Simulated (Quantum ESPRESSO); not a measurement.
# Grüneisen parameters and expansion of Be2C (Fm-3m), part 2 of 8

Aim: how the vibrations of Be2C shift with volume, and the expansion that follows.

Experimental results on record:
- heat capacity C_P per formula unit 43.3 J/mol/K near room temperature (given in “High-Throughput Prediction of Finite-Temperature Properties using the Quasi-Harmonic Approximation”, 2016, arXiv:1603.06924)

Quantum ESPRESSO 7.5; DFT PBE, scalar-relativistic, plane waves, SSSP efficiency pseudopotentials.

So far. Step 2 (A first coarse run): The start is under 0.31 GPa at this level and looks like an insulator or semiconductor on this mesh.

The database entry behind the starting cell differs from later determinations by our own check (0.1 to 0.3 % short, probably kX units), so it need not match the best structure at ambient conditions.

**3. Finding the static equilibrium**

The vibrations must be taken about the equilibrium of this functional, not about the starting cell, so the structure is relaxed.

Input file relax.in:

```
&CONTROL
  calculation   = 'vc-relax'
  prefix        = 'x'
  outdir        = './tmp'
  pseudo_dir    = './pseudo'
  tprnfor       = .true.
  tstress       = .true.
  forc_conv_thr = 2.0d-05
  etot_conv_thr = 1.0d-07
  nstep         = 40
/
&SYSTEM
  ibrav       = 0
  nat         = 3
  ntyp        = 2
  ecutwfc     = 60.0
  ecutrho     = 480.0
  occupations = 'fixed'
  nbnd        = 8
/
&ELECTRONS
  conv_thr         = 1.0d-11
  mixing_beta      = 0.7
  electron_maxstep = 100
/
&IONS
/
&CELL
  press_conv_thr = 0.1
/
ATOMIC_SPECIES
 Be      9.0122  Be.upf
 C      12.0110  C.upf
CELL_PARAMETERS angstrom
     0.000000000    2.165000000    2.165000000
     2.165000000    0.000000000    2.165000000
     2.165000000    2.165000000    0.000000000
ATOMIC_POSITIONS crystal
 Be     0.250000000   0.250000000   0.250000000
 Be     0.750000000   0.750000000   0.750000000
 C      0.000000000   0.000000000   0.000000000
K_POINTS automatic
 12 12 12 0 0 0
```

The run is started by

```console
$ OMP_NUM_THREADS=1 mpirun -n 8 pw.x -nk 8 -in relax.in > relax.out
```

The program printed:

```text
[banner, memory and clock lines left out]
Program PWSCF v.7.5

     file C.upf: wavefunction(s)  2S 2P renormalized
     Message from routine setup:
     using ibrav=0 with symmetry is DISCOURAGED, use correct ibrav instead

     G-vector sticks info

     bravais-lattice index     =            0
     lattice parameter (alat)  =       5.7859  a.u.
     unit-cell volume          =     136.9621 (a.u.)^3
     number of atoms/cell      =            3
     number of atomic types    =            2
     number of electrons       =        12.00
     number of Kohn-Sham states=            8
     kinetic-energy cutoff     =      60.0000  Ry
     charge density cutoff     =     480.0000  Ry
     scf convergence threshold =      1.0E-11
     mixing beta               =       0.7000
     number of iterations used =            8  plain     mixing
     energy convergence thresh.=      1.0E-07
     force convergence thresh. =      2.0E-05
     press convergence thresh. =      1.0E-01
     Exchange-correlation= SLA  PW   PBX  PBC
                           (   1   4   3   4   0   0   0)
     nstep                     =           40

     celldm(1)=   5.785911  celldm(2)=   0.000000  celldm(3)=   0.000000
     celldm(4)=   0.000000  celldm(5)=   0.000000  celldm(6)=   0.000000

     crystal axes: (cart. coord. in units of alat)
               a(1) = (   0.000000   0.707107   0.707107 )
               a(2) = (   0.707107   0.000000   0.707107 )
               a(3) = (   0.707107   0.707107   0.000000 )

     reciprocal axes: (cart. coord. in units 2 pi/alat)
               b(1) = ( -0.707107  0.707107  0.707107 )
               b(2) = (  0.707107 -0.707107  0.707107 )
               b(3) = (  0.707107  0.707107 -0.707107 )

     PseudoPot. # 1 for Be read from file:
     ./pseudo/Be.upf
     Pseudo is Ultrasoft, Zval =  4.0
     Using radial grid of  769 points,  6 beta functions with:
                l(1) =   0
                l(2) =   0
                l(3) =   0
                l(4) =   1
                l(5) =   1
                l(6) =   2
     Q(r) pseudized with 10 coefficients,  rinner =    1.000   1.000   1.000
                                                       1.000   1.000

     PseudoPot. # 2 for C  read from file:
     ./pseudo/C.upf
     Pseudo is Projector augmented-wave + core cor, Zval =  4.0
     Shape of augmentation charge: PSQ
     Using radial grid of 1073 points,  4 beta functions with:
                l(1) =   0
                l(2) =   0
                l(3) =   1
                l(4) =   1
     Q(r) pseudized with 0 coefficients

     atomic species   valence    mass     pseudopotential
     Be                4.00     9.01220     Be( 1.00)
     C                 4.00    12.01100     C ( 1.00)

     48 Sym. Ops., with inversion, found

   Cartesian axes

     site n.     atom                  positions (alat units)
         1        Be     tau(   1) = (   0.3535534   0.3535534   0.3535534  )
         2        Be     tau(   2) = (   1.0606602   1.0606602   1.0606602  )
         3        C      tau(   3) = (   0.0000000   0.0000000   0.0000000  )

     number of k points=    72
                       cart. coord. in units 2pi/alat
        k(    1) = (   0.0000000   0.0000000   0.0000000), wk =   0.0011574
        k(    2) = (   0.0589256   0.0589256  -0.0589256), wk =   0.0092593
        k(    3) = (   0.1178511   0.1178511  -0.1178511), wk =   0.0092593
        k(    4) = (   0.1767767   0.1767767  -0.1767767), wk =   0.0092593
        k(    5) = (   0.2357023   0.2357023  -0.2357023), wk =   0.0092593
        k(    6) = (   0.2946278   0.2946278  -0.2946278), wk =   0.0092593
        k(    7) = (  -0.3535534  -0.3535534   0.3535534), wk =   0.0046296
        k(    8) = (   0.1178511   0.0000000  -0.0000000), wk =   0.0069444
        k(    9) = (   0.1767767   0.0589256  -0.0589256), wk =   0.0277778
        k(   10) = (   0.2357023   0.1178511  -0.1178511), wk =   0.0277778
        k(   11) = (   0.2946278   0.1767767  -0.1767767), wk =   0.0277778
        k(   12) = (   0.3535534   0.2357023  -0.2357023), wk =   0.0277778
        k(   13) = (  -0.2946278  -0.4124790   0.4124790), wk =   0.0277778
        k(   14) = (  -0.2357023  -0.3535534   0.3535534), wk =   0.0277778
        k(   15) = (  -0.1767767  -0.2946278   0.2946278), wk =   0.0277778
        k(   16) = (  -0.1178511  -0.2357023   0.2357023), wk =   0.0277778
[...]
Dense  grid:    24309 G-vectors     FFT dimensions: (  45,  45,  45)

     Smooth grid:     8609 G-vectors     FFT dimensions: (  30,  30,  30)

     Check: negative core charge=   -0.000002

     Initial potential from superposition of free atoms

     starting charge      11.9996, renormalised to      12.0000
     Starting wfcs are   14 randomized atomic wfcs
     Checking if some PAW data can be deallocated...

     per-process dynamical memory:    29.5 Mb

     Self-consistent Calculation

     iteration #  1     ecut=    60.00 Ry     beta= 0.70
     Davidson diagonalization with overlap
     ethr =  1.00E-02,  avg # of iterations =  2.0

     total energy              =     -74.89319961 Ry
     estimated scf accuracy    <       0.25815338 Ry

     iteration #  2     ecut=    60.00 Ry     beta= 0.70
     Davidson diagonalization with overlap
     ethr =  2.15E-03,  avg # of iterations =  2.2

     total energy              =     -74.97512729 Ry
     estimated scf accuracy    <       0.09346837 Ry

     iteration #  3     ecut=    60.00 Ry     beta= 0.70
     Davidson diagonalization with overlap
     ethr =  7.79E-04,  avg # of iterations =  2.0

     total energy              =     -74.98698278 Ry
     estimated scf accuracy    <       0.00222172 Ry

     iteration #  4     ecut=    60.00 Ry     beta= 0.70
     Davidson diagonalization with overlap
     ethr =  1.85E-05,  avg # of iterations =  4.5

     total energy              =     -74.98794823 Ry
     estimated scf accuracy    <       0.00212172 Ry

     iteration #  5     ecut=    60.00 Ry     beta= 0.70
     Davidson diagonalization with overlap
     ethr =  1.77E-05,  avg # of iterations =  2.0

     total energy              =     -74.98817432 Ry
     estimated scf accuracy    <       0.00007681 Ry

     iteration #  6     ecut=    60.00 Ry     beta= 0.70
     Davidson diagonalization with overlap
     ethr =  6.40E-07,  avg # of iterations =  4.5

     total energy              =     -74.98821155 Ry
     estimated scf accuracy    <       0.00007460 Ry

     iteration #  7     ecut=    60.00 Ry     beta= 0.70
     Davidson diagonalization with overlap
     ethr =  6.22E-07,  avg # of iterations =  2.2

[...]
k(   65) = (  -0.2355839  -0.4711677   0.7067516), wk =   0.0277778
        k(   66) = (  -0.1766879  -0.4122717   0.6478556), wk =   0.0555556
        k(   67) = (  -0.1177919  -0.3533758   0.5889596), wk =   0.0277778
        k(   68) = (  -0.1177919  -0.4711677   0.7067516), wk =   0.0277778
        k(   69) = (  -0.0588960  -0.4122717   0.6478556), wk =   0.0555556
        k(   70) = (  -0.0000000  -0.3533758   0.5889596), wk =   0.0277778
        k(   71) = (  -0.7067516   0.2355839  -0.0000000), wk =   0.0138889
        k(   72) = (  -0.7067516   0.3533758   0.0000000), wk =   0.0069444

     Dense  grid:    24309 G-vectors     FFT dimensions: (  45,  45,  45)

     Smooth grid:     8609 G-vectors     FFT dimensions: (  30,  30,  30)

     Check: negative core charge=   -0.000002

     Initial potential from superposition of free atoms

     starting charge      11.9996, renormalised to      12.0000
     Starting wfcs are   14 randomized atomic wfcs
     Checking if some PAW data can be deallocated...

     per-process dynamical memory:    31.5 Mb

     Self-consistent Calculation

[...]
c_bands:  1 eigenvalues not converged
[...]
total energy              =     -74.98823018 Ry
[...]
iteration # 12     ecut=    60.00 Ry     beta= 0.70
     Davidson diagonalization with overlap
     ethr =  2.58E-12,  avg # of iterations =  5.0

     total energy              =     -74.98823017 Ry
     estimated scf accuracy    <       0.00000005 Ry

     iteration # 13     ecut=    60.00 Ry     beta= 0.70
     Davidson diagonalization with overlap
     ethr =  2.58E-12,  avg # of iterations =  4.2

     total energy              =     -74.98823017 Ry
     estimated scf accuracy    <          5.9E-09 Ry

     iteration # 14     ecut=    60.00 Ry     beta= 0.70
     Davidson diagonalization with overlap
     ethr =  2.58E-12,  avg # of iterations =  3.2

     total energy              =     -74.98823017 Ry
     estimated scf accuracy    <          4.2E-10 Ry

     iteration # 15     ecut=    60.00 Ry     beta= 0.70
     Davidson diagonalization with overlap
     ethr =  2.58E-12,  avg # of iterations =  2.0

     total energy              =     -74.98823017 Ry
     estimated scf accuracy    <          9.2E-11 Ry

     iteration # 16     ecut=    60.00 Ry     beta= 0.70
     Davidson diagonalization with overlap
     ethr =  7.67E-13,  avg # of iterations =  2.2

     total energy              =     -74.98823017 Ry
     estimated scf accuracy    <          1.2E-11 Ry

     iteration # 17     ecut=    60.00 Ry     beta= 0.70
     Davidson diagonalization with overlap
     ethr =  1.03E-13,  avg # of iterations =  1.2

     total energy              =     -74.98823017 Ry
     estimated scf accuracy    <          8.6E-12 Ry

     iteration # 18     ecut=    60.00 Ry     beta= 0.70
     Davidson diagonalization with overlap
     ethr =  1.00E-13,  avg # of iterations =  2.0

     total energy              =     -74.98823017 Ry
     estimated scf accuracy    <          1.2E-13 Ry

     iteration # 19     ecut=    60.00 Ry     beta= 0.70
     Davidson diagonalization with overlap
     ethr =  1.00E-13,  avg # of iterations =  1.0

     End of self-consistent calculation

          k = 0.0000 0.0000 0.0000 (  1067 PWs)   bands (ev):

[...]
k = 0.1178 0.0000 0.0000 (  1066 PWs)   bands (ev):

[...]
k = 0.2356 0.0000 0.0000 (  1066 PWs)   bands (ev):

[...]
k = 0.3534 0.1178-0.1178 (  1079 PWs)   bands (ev):

[...]
k = 0.4123 0.1767-0.1767 (  1079 PWs)   bands (ev):

[...]
k = 0.0000-0.2356 0.2356 (  1073 PWs)   bands (ev):

[...]
k = 0.3534 0.0000 0.0000 (  1062 PWs)   bands (ev):

[...]
k = 0.4123 0.0589-0.0589 (  1069 PWs)   bands (ev):

[...]
k = 0.4712 0.1178-0.1178 (  1074 PWs)   bands (ev):

[...]
k = 0.0000-0.3534 0.3534 (  1081 PWs)   bands (ev):

[...]
k = 0.4712 0.0000 0.0000 (  1078 PWs)   bands (ev):

[...]
k = 0.5301 0.0589-0.0589 (  1068 PWs)   bands (ev):

[...]
k = 0.5890 0.0000 0.0000 (  1082 PWs)   bands (ev):

[...]
k = 0.0000-0.5890 0.5890 (  1087 PWs)   bands (ev):

[...]
k =-0.7068-0.0000-0.0000 (  1090 PWs)   bands (ev):

[...]
k = 0.2356 0.1178 0.0000 (  1067 PWs)   bands (ev):

[...]
k = 0.2945 0.1767-0.0589 (  1077 PWs)   bands (ev):

[...]
k = 0.3534 0.2356-0.1178 (  1076 PWs)   bands (ev):

[...]
k = 0.3534 0.1178 0.0000 (  1066 PWs)   bands (ev):

[...]
k = 0.4123 0.1767-0.0589 (  1069 PWs)   bands (ev):

[...]
k = 0.0000-0.2356 0.3534 (  1074 PWs)   bands (ev):

[...]
k = 0.4712 0.1178 0.0000 (  1067 PWs)   bands (ev):

[...]
k = 0.0000-0.3534 0.4712 (  1082 PWs)   bands (ev):

[...]
k =-0.0589-0.5301 0.6479 (  1079 PWs)   bands (ev):

[...]
k =-0.0000-0.4712 0.5890 (  1088 PWs)   bands (ev):

[...]
k =-0.7068 0.1178-0.0000 (  1080 PWs)   bands (ev):

[...]
k =-0.2356-0.4712 0.7068 (  1072 PWs)   bands (ev):

   -89.3866 -89.3745  -2.3169   3.7296   5.2883   6.6799  15.0138  17.1218

          k =-0.1767-0.4123 0.6479 (  1073 PWs)   bands (ev):

   -89.3836 -89.3774  -1.6948   2.9391   5.0008   6.0555  15.3206  17.3156

          k =-0.1178-0.3534 0.5890 (  1084 PWs)   bands (ev):

   -89.3805 -89.3805  -1.3942   2.5337   5.0198   5.7572  15.4155  17.2077

          k =-0.1178-0.4712 0.7068 (  1080 PWs)   bands (ev):

   -89.3843 -89.3766  -1.5109   3.4506   4.8335   5.1008  14.2950  17.4722

          k =-0.0589-0.4123 0.6479 (  1080 PWs)   bands (ev):

   -89.3820 -89.3789  -1.1799   3.2439   4.3110   4.9565  15.0571  18.3512

          k =-0.0000-0.3534 0.5890 (  1077 PWs)   bands (ev):

   -89.3813 -89.3797  -1.2635   3.0883   4.2804   5.3729  15.5206  17.8006

          k =-0.7068 0.2356-0.0000 (  1080 PWs)   bands (ev):

   -89.3835 -89.3774  -1.1450   3.6857   4.1241   4.6781  14.0568  17.5965

          k =-0.7068 0.3534 0.0000 (  1084 PWs)   bands (ev):

   -89.3804 -89.3804  -1.0557   3.7941   4.1457   4.1457  15.7467  18.1707

     highest occupied, lowest unoccupied level (ev):    10.0351   11.2001

!    total energy              =     -74.98823017 Ry
     estimated scf accuracy    <          9.6E-15 Ry

     The total energy is the sum of the following terms:
     one-electron contribution =     -26.89089815 Ry
     hartree contribution      =      10.44066839 Ry
     xc contribution           =     -14.96669338 Ry
     ewald contribution        =     -37.41085835 Ry
     one-center paw contrib.   =      -6.16044869 Ry

     convergence has been achieved in  19 iterations

     Forces acting on atoms (cartesian axes, Ry/au):

     atom    1 type  1   force =     0.00000000    0.00000000    0.00000000
     atom    2 type  1   force =     0.00000000   -0.00000000   -0.00000000
     atom    3 type  2   force =    -0.00000000    0.00000000    0.00000000

     Total force =     0.000000     Total SCF correction =     0.000000

     Computing stress (Cartesian axis) and pressure

          total   stress  (Ry/bohr**3)                   (kbar)     P=        0.01
   0.00000004  -0.00000000   0.00000000            0.01       -0.00        0.00
  -0.00000000   0.00000004  -0.00000000           -0.00        0.01       -0.00
  -0.00000000  -0.00000000   0.00000004           -0.00       -0.00        0.01

     XML data file, charge density, pseudopotentials, collected wavefunctions
```

It took 13 s on 8 MPI ranks of Arm Neoverse V1, shared host; 1.7 min of CPU time.

Little changed from the start: no atom moved by 0.005 Å and no cell edge by 0.1 %.

Numbers from this step:

* volume per atom: 6.775 Å³
* pressure: 0.001 GPa

After the last step pw.x solved the final cell once more on a basis chosen for it, which moves the energy without moving the atoms.

(Part 2 of 8 ends here.)

[Logs are printed without paths, hosts, clocks, repeated set-up lines and the standing remarks that a program may print on its own settings, such as how far it seeks lower states.]

[Hosts, paths, dates, database ids (printed as entryN), source tags and the programs' standing remarks are cut or masked in the printed files.]

[A step with changed settings may run another functional than the one named; its input shows which.]

[Of the runs on displaced cells, only some may be shown.]
